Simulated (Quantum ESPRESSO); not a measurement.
# BaAs2Pd2 (P4/mmm): zone-centre phonons

Which modes does BaAs2Pd2 (P4/mmm) have at the zone centre?

Main program and level: Quantum ESPRESSO 7.5; DFT LDA, scalar-relativistic, plane waves, GBRV ultrasoft pseudopotentials.

### Step 1. The starting structure

The structure is tetragonal, space group P4/mmm (No. 123). Conventional cell: a = 4.376 Å, b = 4.376 Å, c = 5.785 Å, α = 90.00°, β = 90.00°, γ = 90.00°. Nearest to Ba lie 8 As at 3.48 Å and 8 Pd at 3.63 Å. Nearest to As lie 4 Pd at 2.55 Å and 2 As at 2.60 to 3.19 Å and 4 Ba at 3.48 Å. Nearest to Pd lie 4 As at 2.55 Å and 4 Pd at 3.09 Å and 4 Ba at 3.63 Å. Farther neighbours are not listed.

As a file:

```cif
data_structure
_symmetry_space_group_name_H-M 'P4/mmm'
_symmetry_Int_Tables_number 123
_cell_length_a 4.3761
_cell_length_b 4.3761
_cell_length_c 5.7855
_cell_angle_alpha 90.000
_cell_angle_beta 90.000
_cell_angle_gamma 90.000
_cell_volume 110.80
loop_
_atom_site_label
_atom_site_type_symbol
_atom_site_symmetry_multiplicity
_atom_site_Wyckoff_symbol
_atom_site_fract_x
_atom_site_fract_y
_atom_site_fract_z
_atom_site_occupancy
Ba1 Ba 1 a 0.00000 0.00000 0.00000 1
As1 As 2 h 0.50000 0.50000 0.72471 1
Pd1 Pd 2 e 0.50000 0.00000 0.50000 1
```

### Step 2. A probe with smearing

Before anything dear is run, a loose run with smearing shows whether this is a metal and how far the cell is from rest.

Input file probe.in:

```
 &control
    calculation='scf',
    prefix='x',
    outdir='./tmp',
    pseudo_dir='./pseudo',
    tprnfor=.true.,
    tstress=.true.,
    verbosity='high',
 /
 &system
    ibrav=0,
    nat=5,
    ntyp=3,
    ecutwfc=40.0,
    ecutrho=240.0,
    occupations='smearing',
    smearing='gaussian',
    degauss=0.01,
 /
 &electrons
    conv_thr=1.0d-07,
    mixing_beta=0.7,
    electron_maxstep=100,
 /
ATOMIC_SPECIES
 Ba    137.3270  Ba.upf
 As     74.9216  As.upf
 Pd    106.4200  Pd.upf
CELL_PARAMETERS angstrom
     4.376142440    0.000000000    0.000000000
     0.000000000    4.376142440    0.000000000
     0.000000000    0.000000000    5.785475940
ATOMIC_POSITIONS crystal
 Ba     0.000000000   0.000000000   0.000000000
 As     0.500000000   0.500000000   0.724706840
 As     0.500000000   0.500000000   0.275293160
 Pd     0.500000000   0.000000000   0.500000000
 Pd     0.000000000   0.500000000   0.500000000
K_POINTS automatic
 4 4 4 0 0 0
```

The run is started by

```bash
$ OMP_NUM_THREADS=1 mpirun -n 4 pw.x -nk 4 -in probe.in > probe.out
```

The program printed:

```text
[banners, grids, parts of the stress and lines that vanish by symmetry left out]
Program PWSCF v.7.5
     Message from routine setup:
     using ibrav=0 with symmetry is DISCOURAGED, use correct ibrav instead
[...]
kinetic-energy cutoff     =      40.0000  Ry
     charge density cutoff     =     240.0000  Ry
     scf convergence threshold =      1.0E-07
[...]
Exchange-correlation=  SLA  PZ   NOGX NOGC
                           (   1   1   0   0   0   0   0)
[...]
16 Sym. Ops., with inversion, found
[...]
(     0          1          0      )
                  (     0          0          1      )
[...]
(  0.0000000  1.0000000  0.0000000 )
                  (  0.0000000  0.0000000  1.0000000 )
[...]
(     0         -1          0      )
                  (     0          0          1      )
[...]
( -1.0000000  0.0000000  0.0000000 )
                  (  0.0000000  0.0000000 -1.0000000 )
[...]
number of k points=    18  Gaussian smearing, width (Ry)=  0.0100
[...]
End of self-consistent calculation
[...]
the Fermi energy is    10.9896 ev
!    total energy              =    -547.81755217 Ry
[...]
convergence has been achieved in  12 iterations
[...]
atom    1 type  1   force =     0.00000000    0.00000000    0.00000000
     atom    2 type  2   force =     0.00000000    0.00000000    0.01006678
     atom    3 type  2   force =     0.00000000    0.00000000   -0.01006678
     atom    4 type  3   force =     0.00000000    0.00000000    0.00000000
     atom    5 type  3   force =     0.00000000    0.00000000    0.00000000
[...]
Total force =     0.014237     Total SCF correction =     0.000167
[...]
total   stress  (Ry/bohr**3)                   (kbar)     P=      -34.07
[...]
XML data file, charge density, pseudopotentials, collected wavefunctions

   JOB DONE.
```

Run time: 19 s. Hardware: 4 MPI ranks of Arm Neoverse V1, shared host; 75 s of CPU time.

Numbers from this step:

| Quantity | Value |
| --- | --- |
| volume per atom | 22.16 Å³ |
| pressure | -3.407 GPa |
| gap on the k-mesh | 0 eV |

No gap opens on this mesh, so smearing is kept; the start stands at -3.4 GPa.

### Step 3. Relaxing the cell and atoms

The relaxation runs at a cutoff a fifth above that of the response, since stress converges more slowly with the basis than frequencies do. Forces and stress are brought to rest with tight thresholds.

relax.in, as its differences from probe.in of step 2:

```diff
@@ -1,3 +1,3 @@
  &control
-    calculation='scf',
+    calculation='vc-relax',
     prefix='x',
@@ -7,3 +7,5 @@
     tstress=.true.,
-    verbosity='high',
+    forc_conv_thr=2.0d-05,
+    etot_conv_thr=1.0d-07,
+    nstep=40,
  /
@@ -13,12 +15,17 @@
     ntyp=3,
-    ecutwfc=40.0,
-    ecutrho=240.0,
+    ecutwfc=48,
+    ecutrho=288.0,
     occupations='smearing',
-    smearing='gaussian',
-    degauss=0.01,
+    smearing='mv',
+    degauss=0.02,
  /
  &electrons
-    conv_thr=1.0d-07,
+    conv_thr=1.0d-11,
     mixing_beta=0.7,
     electron_maxstep=100,
+ /
+ &ions
+ /
+ &cell
+    press_conv_thr=0.2,
  /
```

The run is started by

```bash
$ OMP_NUM_THREADS=1 mpirun -n 4 pw.x -nk 4 -in relax.in > relax.out
```

The program printed:

```text
[banners, grids, parts of the stress and lines that vanish by symmetry left out]
[banner, memory and clock lines left out]
Program PWSCF v.7.5

[...]
kinetic-energy cutoff     =      48.0000  Ry
     charge density cutoff     =     288.0000  Ry
     scf convergence threshold =      1.0E-11
[...]
energy convergence thresh.=      1.0E-07
     force convergence thresh. =      2.0E-05
     press convergence thresh. =      2.0E-01
     Exchange-correlation=  SLA  PZ   NOGX NOGC
                           (   1   1   0   0   0   0   0)
[...]
16 Sym. Ops., with inversion, found
[...]
number of k points=    18  Marzari-Vanderbilt smearing, width (Ry)=  0.0200
[...]
End of self-consistent calculation
[...]
the Fermi energy is    10.9976 ev
!    total energy              =    -547.81700757 Ry
[...]
convergence has been achieved in  15 iterations
[...]
atom    1 type  1   force =     0.00000000    0.00000000    0.00000000
     atom    2 type  2   force =     0.00000000    0.00000000    0.00882231
     atom    3 type  2   force =     0.00000000    0.00000000   -0.00882231
     atom    4 type  3   force =     0.00000000    0.00000000    0.00000000
     atom    5 type  3   force =     0.00000000    0.00000000    0.00000000
     Total force =     0.012477     Total SCF correction =     0.000003
[...]
total   stress  (Ry/bohr**3)                   (kbar)     P=      -35.49
[...]
number of bfgs steps    =   0
[...]
CELL_PARAMETERS (angstrom)
[...]
ATOMIC_POSITIONS (crystal)
Ba               0.0000000000        0.0000000000        0.0000000000
As               0.5000000000        0.5000000000        0.7255137859
As               0.5000000000        0.5000000000        0.2744862141
Pd               0.5000000000        0.0000000000        0.5000000000
[...]
New effective cutoffs (rho, wfc):  291.40   48.58
[...]
End of self-consistent calculation
[...]
the Fermi energy is    11.2741 ev
!    total energy              =    -547.81981256 Ry
[...]
convergence has been achieved in   9 iterations
[...]
atom    1 type  1   force =     0.00000000    0.00000000    0.00000000
     atom    2 type  2   force =     0.00000000    0.00000000    0.01461726
     atom    3 type  2   force =     0.00000000    0.00000000   -0.01461726
     atom    4 type  3   force =     0.00000000    0.00000000    0.00000000
     atom    5 type  3   force =     0.00000000    0.00000000    0.00000000
     Total force =     0.020672     Total SCF correction =     0.000001
[...]
total   stress  (Ry/bohr**3)                   (kbar)     P=      -21.46
[...]
number of bfgs steps    =   1
[...]
CELL_PARAMETERS (angstrom)
[...]
ATOMIC_POSITIONS (crystal)
[...]
New effective cutoffs (rho, wfc):  296.80   49.47
[...]
End of self-consistent calculation
[...]
the Fermi energy is    11.6769 ev
!    total energy              =    -547.82240362 Ry
[...]
convergence has been achieved in   9 iterations
[...]
atom    1 type  1   force =     0.00000000    0.00000000    0.00000000
     atom    2 type  2   force =     0.00000000    0.00000000    0.01919127
     atom    3 type  2   force =     0.00000000    0.00000000   -0.01919127
     atom    4 type  3   force =     0.00000000    0.00000000    0.00000000
[...]
total   stress  (Ry/bohr**3)                   (kbar)     P=       -5.09
[...]
number of bfgs steps    =   9
[...]
the Fermi energy is    12.3827 ev
!    total energy              =    -547.82849892 Ry
[...]
convergence has been achieved in   7 iterations
[...]
Total force =     0.000249     Total SCF correction =     0.000003
[...]
total   stress  (Ry/bohr**3)                   (kbar)     P=       -2.66
[...]
number of bfgs steps    =  10
[...]
the Fermi energy is    12.4312 ev
!    total energy              =    -547.82850600 Ry
[...]
convergence has been achieved in   9 iterations
[...]
Total force =     0.000657     Total SCF correction =     0.000000
[...]
total   stress  (Ry/bohr**3)                   (kbar)     P=       -0.22
[...]
number of bfgs steps    =  11
[...]
New effective cutoffs (rho, wfc):  329.23   55.02
[...]
the Fermi energy is    12.4283 ev
!    total energy              =    -547.82851215 Ry
[...]
convergence has been achieved in   7 iterations
[...]
Total force =     0.000112     Total SCF correction =     0.000000
[...]
total   stress  (Ry/bohr**3)                   (kbar)     P=        0.08
[...]
number of bfgs steps    =  12
[...]
CELL_PARAMETERS (angstrom)
[...]
ATOMIC_POSITIONS (crystal)
[...]
New effective cutoffs (rho, wfc):  329.32   55.04
[...]
End of self-consistent calculation
[...]
the Fermi energy is    12.4281 ev
!    total energy              =    -547.82851224 Ry
[...]
convergence has been achieved in   7 iterations
[...]
atom    3 type  2   force =     0.00000000    0.00000000   -0.00000209
     atom    4 type  3   force =     0.00000000    0.00000000    0.00000000
     atom    5 type  3   force =     0.00000000    0.00000000    0.00000000
     Total force =     0.000003     Total SCF correction =     0.000001
[...]
total   stress  (Ry/bohr**3)                   (kbar)     P=       -0.00
[...]
bfgs converged in  14 scf cycles and  13 bfgs steps
[...]
End of BFGS Geometry Optimization
     Final enthalpy           =    -547.8285122444 Ry
     File ./tmp/x.bfgs deleted, as requested
[...]
CELL_PARAMETERS (angstrom)
[...]
ATOMIC_POSITIONS (crystal)
[...]
Pd               0.5000000000        0.0000000000        0.5000000000
Pd               0.0000000000        0.5000000000        0.5000000000
[...]
Final scf calculation at the relaxed structure.
[...]
kinetic-energy cutoff     =      48.0000  Ry
     charge density cutoff     =     288.0000  Ry
     scf convergence threshold =      4.0E-13
[...]
press convergence thresh. =      2.0E-01
     Exchange-correlation=  SLA  PZ   NOGX NOGC
                           (   1   1   0   0   0   0   0)
[...]
16 Sym. Ops., with inversion, found
[...]
number of k points=    18  Marzari-Vanderbilt smearing, width (Ry)=  0.0200
[...]
c_bands:  1 eigenvalues not converged
     c_bands:  1 eigenvalues not converged
[...]
End of self-consistent calculation
[...]
the Fermi energy is    12.4282 ev
!    total energy              =    -547.82813102 Ry
[...]
convergence has been achieved in  16 iterations
[...]
atom    1 type  1   force =     0.00000000    0.00000000    0.00000000
     atom    2 type  2   force =     0.00000000    0.00000000    0.00006043
     atom    3 type  2   force =     0.00000000    0.00000000   -0.00006043
     atom    4 type  3   force =     0.00000000    0.00000000    0.00000000
     atom    5 type  3   force =     0.00000000    0.00000000    0.00000000
     Total force =     0.000085     Total SCF correction =     0.000000
[...]
total   stress  (Ry/bohr**3)                   (kbar)     P=       -0.33
[...]
XML data file, charge density, pseudopotentials, collected wavefunctions
```

The job ended after 5 min (4 MPI ranks).

Step by step:

| step | energy less that of the first step (eV) | largest force (eV/Å) | pressure (GPa) | volume (Å³) |
| --- | --- | --- | --- | --- |
| 1 | 0.0000 | 0.2268 | -3.55 | 110.80 |
| 2 | -0.0382 | 0.3758 | -2.15 | 108.80 |
| 3 | -0.0734 | 0.4934 | -0.22 | 105.96 |
| 4 | -0.0923 | 0.4694 | 0.93 | 103.86 |
| 5 | -0.1101 | 0.3443 | 1.23 | 102.45 |
| 6 | -0.1302 | 0.1254 | 0.91 | 101.28 |
| 7 | -0.1402 | 0.0726 | 0.36 | 100.87 |
| 8 | -0.1456 | 0.1457 | -0.19 | 101.18 |
| 9 | -0.1508 | 0.1446 | -0.52 | 101.47 |
| 10 | -0.1550 | 0.1079 | -0.51 | 101.45 |
| 11 | -0.1563 | 0.0045 | -0.27 | 101.37 |
| 12 | -0.1564 | 0.0120 | -0.02 | 101.07 |
| 13 | -0.1565 | 0.0020 | 0.01 | 101.08 |
| 14 | -0.1565 | 0.0001 | 0.00 | 101.08 |
| 15 | -0.1513 | 0.0016 | -0.03 | 101.08 |

| conventional cell, symmetrised | before | after | change |
| --- | --- | --- | --- |
| a (Å) | 4.376 | 4.328 | -1.1 % |
| b (Å) | 4.376 | 4.328 | -1.1 % |
| c (Å) | 5.785 | 5.396 | -6.7 % |
| volume (Å³/atom) | 22.16 | 20.22 | -8.8 % |

The atoms that moved most (Å, as changes of fractional coordinates times the final cell):

```csv
atom,dx,dy,dz,length
As2,0.000,0.000,0.157,0.157
As3,0.000,0.000,-0.157,0.157
```

The last row of the table of steps is pw.x's closing run on a basis chosen anew for the final cell, so its energy can jump.

Numbers from this step:

* volume per atom: 20.22 Å³
* pressure: -0.03333 GPa

The volume changes by -8.8 % from the cell with which this run began.

### Step 4. Ground state

The response is built on this ground state, so it is converged far tighter than an energy would need. Smearing stays on, as the first look found no gap above 0.3 eV.

Input file scf.in:

```
 &control
    calculation='scf',
    prefix='x',
    outdir='./tmp',
    pseudo_dir='./pseudo',
    tprnfor=.true.,
    tstress=.true.,
 /
 &system
    ibrav=0,
    nat=5,
    ntyp=3,
    ecutwfc=40.0,
    ecutrho=240.0,
    occupations='smearing',
    smearing='mv',
    degauss=0.02,
 /
 &electrons
    conv_thr=1.0d-12,
    mixing_beta=0.7,
    electron_maxstep=100,
 /
ATOMIC_SPECIES
 Ba    137.3270  Ba.upf
 As     74.9216  As.upf
 Pd    106.4200  Pd.upf
CELL_PARAMETERS angstrom
     4.328099855    0.000000000    0.000000000
     0.000000000    4.328099855    0.000000000
     0.000000000    0.000000000    5.396179651
ATOMIC_POSITIONS crystal
 Ba     0.000000000   0.000000000   0.000000000
 As     0.500000000   0.500000000   0.753833534
 As     0.500000000   0.500000000   0.246166466
 Pd     0.500000000   0.000000000   0.500000000
 Pd     0.000000000   0.500000000   0.500000000
K_POINTS automatic
 4 4 4 0 0 0
```

The run is started by

```bash
$ OMP_NUM_THREADS=1 mpirun -n 4 pw.x -nk 4 -in scf.in > scf.out
```

The program printed:

```text
[banners, grids, parts of the stress and lines that vanish by symmetry left out]
[banner, memory and clock lines left out]
Program PWSCF v.7.5

[...]
kinetic-energy cutoff     =      40.0000  Ry
     charge density cutoff     =     240.0000  Ry
     scf convergence threshold =      1.0E-12
[...]
Exchange-correlation=  SLA  PZ   NOGX NOGC
                           (   1   1   0   0   0   0   0)
[...]
16 Sym. Ops., with inversion, found
[...]
number of k points=    18  Marzari-Vanderbilt smearing, width (Ry)=  0.0200
[...]
End of self-consistent calculation
[...]
the Fermi energy is    12.4285 ev
!    total energy              =    -547.82678856 Ry
[...]
convergence has been achieved in  14 iterations
[...]
atom    1 type  1   force =     0.00000000    0.00000000    0.00000000
     atom    2 type  2   force =     0.00000000    0.00000000    0.00012191
     atom    3 type  2   force =     0.00000000    0.00000000   -0.00012191
     atom    4 type  3   force =     0.00000000    0.00000000    0.00000000
     atom    5 type  3   force =     0.00000000    0.00000000    0.00000000
     Total force =     0.000172     Total SCF correction =     0.000001
[...]
total   stress  (Ry/bohr**3)                   (kbar)     P=        0.39
[...]
XML data file, charge density, pseudopotentials, collected wavefunctions
```

The job ended after 21 s (4 MPI ranks).

Read from the output:

```yaml
pressure: 0.039 GPa
```

The cell stands at 0.039 GPa, close enough for phonons.

(Continued in part 2 of 2.)

[Host names and launcher messages were left out of these logs when they were recorded.]

[Logs are printed without paths, hosts, clocks, repeated set-up lines and the standing remarks that a program may print on its own settings, such as how far it seeks lower states.]

[Hosts, paths, dates, database ids (printed as entryN), source tags and the programs' standing remarks are cut or masked in the printed files.]
